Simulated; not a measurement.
# Calculated records

```xyz
8
Lattice="1.968 1.136 10.218 -1.968 1.136 10.218 0.000 -2.272 10.218" Properties=species:S:1:pos:R:3 pbc="T T T" subject="GdZnPO: which magnetic order is lowest" method="PBEsol with U = 6 eV on Gd f; plane-wave spin-polarised DFT, collinear, default PAW files, self-consistent single point (and 2 further levels or steps)" program="unnamed code" settings_of_one_run="cutoff 420 eV, 10×10×10 k-mesh, Fermi-Dirac occupations, smearing width 0.1 eV, start orbitals atoms" cost="5 runs, 24 min in all on 4 threads of Arm Neoverse V2, shared host (the runs of this entry)" notes="In doubt: couplings from runs with rigid moments are approximate, which bears on exchange couplings and what follows from them. Functional: PBEsol with U = 6 eV on Gd f. The cell is a computed entry of a database, at its computed volume; whether it is the phase that this substance takes at low temperature was not checked, so the results belong to this structure alone. The 4f shell is half filled, so it carries no orbital moment to first order. A coupling run on the lowest state with moments reads a negative rotation (-1.2 meV a cell at q = (0.08, 0.42, -0.17) of its cell, a point of a coarse mesh), so another order, collinear or not, may lie lower; for orders in the ranking the self-consistent energies outweigh this reading." lowest_state_found="antiferromagnetic (initial antiferro +−)" largest_site_moment_in_that_state="6.86 μB" net_moment_a_cell_in_that_state="0 μB" next_state="ferromagnetic, 1.54 meV a magnetic atom higher"
Gd    0.000    0.000   11.660
Gd    0.000    0.000   18.993
Zn    0.000    0.000   24.636
Zn    0.000    0.000    6.016
P     0.000    0.000    3.448
P     0.000    0.000   27.205
O     0.000    0.000   21.295
O     0.000    0.000    9.358
```

[Logs and program files are shortened in this print: banners, set-up blocks, solver, clock and traceback lines can be left out without a mark of their own.]

[Logs are printed without paths, hosts, clocks, repeated set-up lines and the standing remarks that a program may print on its own settings, such as how far it seeks lower states.]

[Hosts, paths, dates, database ids (printed as entryN), source tags and the programs' standing remarks are cut or masked in the printed files.]

[Where a cell is said to come from a database of computed structures, the database is the Materials Project.]
